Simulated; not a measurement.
**CeIn5Rh: which magnetic order is lowest**

Wanted: the moments of CeIn5Rh and the energy of each order that was tried.

Main program and level: unnamed code; PBE with U = 6 eV on Ce f; plane-wave spin-polarised DFT, collinear, default PAW files, self-consistent single point.

This is a report of a sequence of runs, with most program output left out.

In doubt: a part-filled 4f shell, where there is one, can sit in one of many states (steps 2, 3, 4), so energies may not be the lowest and differences between runs may mislead; couplings from runs with rigid moments are approximate, which bears on exchange couplings and what follows from them; derivatives with an open 4f shell can jump between states (in some of the runs), which bears on exchange couplings and what follows from them.

**1. Set-up**

It takes space group P4/mmm (No. 123, tetragonal). The conventional cell has a = 4.696 Å, b = 4.696 Å, c = 7.536 Å, α = 90.00°, β = 90.00°, γ = 90.00°. Nearest to Ce lie 12 In at 3.28 to 3.32 Å. Nearest to In lie 8 In at 3.28 Å and 4 Ce at 3.32 Å. Nearest to In lie 2 Rh at 2.77 Å and 7 In at 2.94 to 3.32 Å and 2 Ce at 3.28 Å. Rh has 8 In at 2.77 Å nearest. Farther neighbours are not listed.

Coordinates:

```cif
data_structure
_symmetry_space_group_name_H-M 'P 1'
_symmetry_Int_Tables_number 1
_cell_length_a 4.6955
_cell_length_b 4.6955
_cell_length_c 7.5362
_cell_angle_alpha 90.000
_cell_angle_beta 90.000
_cell_angle_gamma 90.000
_cell_volume 166.16
loop_
_atom_site_label
_atom_site_type_symbol
_atom_site_fract_x
_atom_site_fract_y
_atom_site_fract_z
_atom_site_occupancy
Ce1 Ce 0.00000 0.00000 0.00000 1
In2 In 0.50000 0.50000 0.00000 1
In3 In 0.50000 0.00000 0.69518 1
In4 In 0.00000 0.50000 0.30482 1
In5 In 0.50000 0.00000 0.30482 1
In6 In 0.00000 0.50000 0.69518 1
Rh7 Rh 0.00000 0.00000 0.50000 1
```

**2. Start 1: ferro +**

The first start has every moment pointing the same way.

Contents of input.yaml:

```yaml
crystal:
  lattice:
    - [4.69550091, 0.0, 0.0]
    - [0.0, 4.69550091, 0.0]
    - [0.0, 0.0, 7.5362368]
  atoms:
    - { symbol: Ce, position: [0.0, 0.0, 0.0], spin: 1.0 }
    - { symbol: In, position: [0.5, 0.5, 0.0] }
    - { symbol: In, position: [0.5, 0.0, 0.69518255] }
    - { symbol: In, position: [0.0, 0.5, 0.30481745] }
    - { symbol: In, position: [0.5, 0.0, 0.30481745] }
    - { symbol: In, position: [0.0, 0.5, 0.69518255] }
    - { symbol: Rh, position: [0.0, 0.0, 0.5] }
magnetization:
  spin_polarized: true
kpoints:
  mp_grid: { grid: [8, 8, 6] }
hamiltonian:
  xc: pbe
  hubbard: { sites: [{ species: Ce, l: f, u_eff: 6.0 }] }
scf:
  occupations: { method: fermi_dirac, width: 0.15 }
checkpoint:
  write: ground.run
  compress: false
  write_wavefunctions: false
  write_every: 100000
output:
  write_density: true
  write_potential: true
  elf: true
  volumetric_format: npy
```

On the command line:

```sh
dft run input.yaml --threads 4 --pin off --max-ram 8192MiB --backend cpu --events-out ev --progress --plain --runs-dir out
```

Wall time 63 s (4 threads of Arm Neoverse V2, shared host); peak memory 1.4 GiB.

Site moment by atom:

```csv
atom,site moment (μB)
Ce1,0.999
In2,-0.003
In3,-0.003
In4,-0.003
In5,-0.003
In6,-0.003
Rh7,-0.008
```

The run ends ferromagnetic, with moments up to 0.999 μB.

Spin density in the ac plane at fractional y = 0.000, with atoms of Ce and In and Rh within 0.2 Å of it.

Ten even steps from '_' (0.0 e/Å³) to '@' (1.5 e/Å³), each cell a mean:
```
##==..__________________::++
......__________________....
____________________________
____________________________
____________________________
____________________________
____________________________
____________________________
____________________________
____________________________
____________________________
____________________________
____________________________
____________________________
____________________________
____________________________
____________________________
____________________________
____________________________
____________________________
==::..__________________::--
@@++..__________________::##
```
Columns run along a (4.7 Å), rows up along c (7.5 Å). Atoms in or near the plane, at fractional coordinates: Ce at (0.00, 0.00), In at (0.50, 0.70), In at (0.50, 0.30), Rh at (0.00, 0.50).

Valence density in the ac plane at fractional y = 0.000, with atoms of Ce and In and Rh within 0.2 Å of it. It is the smooth field of the valence electrons, not physical close to the nuclei.

Ten steps, logarithmic in the rise over the least value, from '0' (-3 e/Å³) to '9' (14 e/Å³), each cell a mean:
```
57766666666676
77666666666677
66666666666666
66666666666666
66666677766666
66666789876666
66666799876666
66666788876666
77666677766667
98766666666678
99766666666689
98766666666689
87666666666678
66666778766666
66666799876666
66666799876666
66666778766666
66666666666666
66666666666666
77666666666667
67766666666677
06766666666675
```
Columns run along a (4.7 Å), rows up along c (7.5 Å). Atoms in or near the plane, at fractional coordinates: Ce at (0.00, 0.00), In at (0.50, 0.70), In at (0.50, 0.30), Rh at (0.00, 0.50).

ELF in the ac plane at fractional y = 0.000, with atoms of Ce and In and Rh within 0.2 Å of it. It is the smooth field of the valence electrons, not physical close to the nuclei.

Ten even steps from '0' (0.00) to '9' (0.87), each cell a mean:
```
38961123212896
99941234322799
87522333332368
32123333332112
11233321233311
22333200123332
23332100022333
22332200122322
64332222223235
87423322233358
88533433343378
87523332333368
75333222223346
43232211123323
22332100022332
23332100022333
12233211233321
11123332333211
65312333332235
99731344322589
69951133212898
06961122113893
```
Columns run along a (4.7 Å), rows up along c (7.5 Å). Atoms in or near the plane, at fractional coordinates: Ce at (0.00, 0.00), In at (0.50, 0.70), In at (0.50, 0.30), Rh at (0.00, 0.50).

**3. Start 2: antiferro q=(0,1/2,0) +−**

Wavevectors q are in fractions of the reciprocal vectors of the first cell as typed.

Opposed moments come next; the k mesh has the same density, so that energies compare.

The shells start from the occupation matrices of the lowest run so far, in the hope that the orders share one orbital state.

This order needs a doubled cell of 14 atoms.

Contents of input.yaml:

```yaml
crystal:
  lattice:
    - [4.69550091, 0.0, 0.0]
    - [0.0, 9.39100182, 0.0]
    - [0.0, 0.0, 7.5362368]
  atoms:
    - { symbol: Ce, position: [0.0, 0.0, 0.0], spin: 1.0 }
    - { symbol: Ce, position: [0.0, 0.5, 0.0], spin: -1.0 }
    - { symbol: In, position: [0.5, 0.25, 0.0] }
    - { symbol: In, position: [0.5, 0.75, 0.0] }
    - { symbol: In, position: [0.5, 0.0, 0.69518255] }
    - { symbol: In, position: [0.5, 0.5, 0.69518255] }
    - { symbol: In, position: [0.0, 0.25, 0.30481745] }
    - { symbol: In, position: [0.0, 0.75, 0.30481745] }
    - { symbol: In, position: [0.5, 0.0, 0.30481745] }
    - { symbol: In, position: [0.5, 0.5, 0.30481745] }
    - { symbol: In, position: [0.0, 0.25, 0.69518255] }
    - { symbol: In, position: [0.0, 0.75, 0.69518255] }
    - { symbol: Rh, position: [0.0, 0.0, 0.5] }
    - { symbol: Rh, position: [0.0, 0.5, 0.5] }
magnetization:
  spin_polarized: true
kpoints:
  mp_grid: { grid: [8, 4, 6] }
hamiltonian:
  xc: pbe
  hubbard:
    occupation_matrices:
      a0_more:
        matrix:
          - [0.0048, 0.0, 0.0, 0.0, 0.0, 0.0, 0.0]
          - [0.0, 0.0044, 0.0, 0.0, 0.0, 0.001, 0.0]
          - [0.0, 0.0, 0.0044, 0.0, 0.0, 0.0, -0.001]
          - [0.0, 0.0, 0.0, 0.9857, 0.0, 0.0, 0.0]
          - [0.0, 0.0, 0.0, 0.0, 0.0039, 0.0, 0.0]
          - [0.0, 0.001, 0.0, 0.0, 0.0, 0.0038, 0.0]
          - [0.0, 0.0, -0.001, 0.0, 0.0, 0.0, 0.0038]
      a0_less:
        matrix:
          - [0.0042, 0.0, 0.0, 0.0, 0.0, 0.0, 0.0]
          - [0.0, 0.004, 0.0, 0.0, 0.0, 0.0008, 0.0]
          - [0.0, 0.0, 0.004, 0.0, 0.0, 0.0, -0.0008]
          - [0.0, 0.0, 0.0, 0.005, 0.0, 0.0, 0.0]
          - [0.0, 0.0, 0.0, 0.0, 0.0036, 0.0, 0.0]
          - [0.0, 0.0008, 0.0, 0.0, 0.0, 0.0033, 0.0]
          - [0.0, 0.0, -0.0008, 0.0, 0.0, 0.0, 0.0033]
    sites:
      - { site: 0, l: f, u_eff: 6.0, starting_ns: [{ spin: up, occupation_matrix: a0_more }, { spin: down, occupation_matrix: a0_less }] }
      - { site: 1, l: f, u_eff: 6.0, starting_ns: [{ spin: up, occupation_matrix: a0_less }, { spin: down, occupation_matrix: a0_more }] }
scf:
  occupations: { method: fermi_dirac, width: 0.15 }
  lower_state_search: "off"
checkpoint:
  write: ground.run
  compress: false
  write_wavefunctions: false
  write_every: 100000
```

It took 91 s on 4 threads; peak memory 3.9 GiB; 6 min of CPU time.

Site moment by atom:

```csv
atom,site moment (μB)
Ce1,1.00
Ce2,-1.00
In3,0.00
In4,0.00
In5,0.00
In6,0.00
In7,0.00
In8,0.00
In9,0.00
In10,0.00
In11,0.00
In12,0.00
Rh13,0.00
Rh14,0.00
```

The run ends antiferromagnetic, with moments up to 1.00 μB, 0.0550 meV an atom above the first run in free energy.

**4. Start 3: antiferro q=(1/2,1/2,0) +−**

The density is converged from the given moments; the state reached depends on that start.

To compare like with like, the orbital state of the lowest run so far is carried over.

The cell is doubled to 14 atoms to hold this order.

This run holds the same structure in another cell (a 4.696 → 9.391 Å, b 9.391 → 6.640 Å, γ 90.0 → 45.0°).

input.yaml, the sections that differ from step 3:

```yaml
crystal:
  lattice:
    - [9.39100182, 0.0, 0.0]
    - [4.69550091, 4.69550091, 0.0]
    - [0.0, 0.0, 7.5362368]
  atoms:
    - { symbol: Ce, position: [0.0, 0.0, 0.0], spin: 1.0 }
    - { symbol: Ce, position: [0.5, 0.0, 0.0], spin: -1.0 }
    - { symbol: In, position: [0.0, 0.5, 0.0] }
    - { symbol: In, position: [0.5, 0.5, 0.0] }
    - { symbol: In, position: [0.25, 0.0, 0.69518255] }
    - { symbol: In, position: [0.75, 0.0, 0.69518255] }
    - { symbol: In, position: [0.75, 0.5, 0.30481745] }
    - { symbol: In, position: [0.25, 0.5, 0.30481745] }
    - { symbol: In, position: [0.25, 0.0, 0.30481745] }
    - { symbol: In, position: [0.75, 0.0, 0.30481745] }
    - { symbol: In, position: [0.75, 0.5, 0.69518255] }
    - { symbol: In, position: [0.25, 0.5, 0.69518255] }
    - { symbol: Rh, position: [0.0, 0.0, 0.5] }
    - { symbol: Rh, position: [0.5, 0.0, 0.5] }
kpoints:
  mp_grid: { grid: [4, 8, 6] }
# magnetization, hamiltonian, scf, checkpoint: as in step 3
```

Elapsed: 57 s, on 4 threads; peak memory 2.8 GiB; 3.7 min of CPU time.

Site moment by atom:

```csv
atom,site moment (μB)
Ce1,1.00
Ce2,-1.00
In3,0.00
In4,0.00
In5,0.00
In6,0.00
In7,0.00
In8,0.00
In9,0.00
In10,0.00
In11,0.00
In12,0.00
Rh13,0.01
Rh14,-0.01
```

The run ends antiferromagnetic, with moments up to 1.00 μB, 0.0849 meV an atom above the first run in free energy.

**5. Ranking**

Lowest of the starts tried; no proof of the ground state. Ranking, by row:

```csv
typed order,final state,order kept,energy over the lowest (meV an atom),energy (meV a magnetic atom),largest moment (μB),net moment (μB a cell),atoms
ferro +,ferromagnetic,yes,0,0,0.999,1.012,7
"antiferro q=(0,1/2,0) +-",antiferromagnetic,yes,0.055,0.385,1.002,0,14
"antiferro q=(1/2,1/2,0) +-",antiferromagnetic,yes,0.085,0.594,1.004,0,14
```

**6. Check by the couplings**

Couplings from a run on the lowest state (rigid moments), the nearest shells, then any above a tenth of the largest J:

```csv
pair,distance (Å),mean J (meV),range within the shell (meV)
Ce–Ce,4.70,0.109,0
Ce–Ce,6.64,0.00628,0
Ce–Ce,7.54,-0.102,0
Ce–Ce,8.88,-0.0151,0
Ce–Ce,9.39,0.00961,0
```

With E = −Σ J e·e over ordered pairs, summed pair by pair out to 10.04 Å, the orders cost (meV a magnetic atom):

```csv
typed order,self-consistent,from the couplings
ferro +,0.0,0.0
"antiferro q=(0,1/2,0) +-",0.4,0.4
"antiferro q=(1/2,1/2,0) +-",0.6,0.6
```

**7. Summary of results**

- lowest state found: ferromagnetic (typed ferro +)
- largest site moment in that state: 0.999 μB
- net moment a cell in that state: 1.01 μB
- next state: antiferromagnetic, 0.385 meV a magnetic atom higher

Of the runs that finished, the ferromagnetic state from the start «ferro +» lies lowest, with moments up to 0.999 μB, 0.38 meV a magnetic atom below the next, an antiferromagnetic state. The two lowest states lie so close that the mesh, the functional or spin–orbit coupling could swap them. The moments on Ce change by no more than 1 % between the orders, so they keep their size. A coupling run on the lowest state with moments reads a negative rotation (-0.69 meV a cell at q = (0.00, 0.00, -0.50) of its cell, a point of a coarse mesh), so another order, collinear or not, may lie lower; for orders in the ranking the self-consistent energies outweigh this reading. The couplings rank the orders as the self-consistent runs do; the largest miss is 0.0330 meV, on an order at 0.594 meV.

**Limits.** Only free energies at a smearing of 0.15 eV are compared; with states at the Fermi level the differences shift at zero width. Only 3 distinct collinear end states were compared; further patterns, canted and longer-period orders are not in the ranking. The cell is a computed entry of a database, at its computed volume; whether it is the phase that this substance takes at low temperature was not checked, so the results belong to this structure alone. Compounds of Ce, Sm and Yb can be of mixed valence; a U then imposes a local moment that the real crystal need not have. Open f shells have many stationary orbital fillings and no spin–orbit coupling acts here, so the state need not be the lowest and spin-only moments miss the orbital part.

[Logs and program files are shortened in this print: banners, set-up blocks, solver, clock and traceback lines can be left out without a mark of their own.]

[Logs are printed without paths, hosts, clocks, repeated set-up lines and the standing remarks that a program may print on its own settings, such as how far it seeks lower states.]

[Hosts, paths, dates, database ids (printed as entryN), source tags and the programs' standing remarks are cut or masked in the printed files.]

[Where a cell is said to come from a database of computed structures, the database is the Materials Project.]
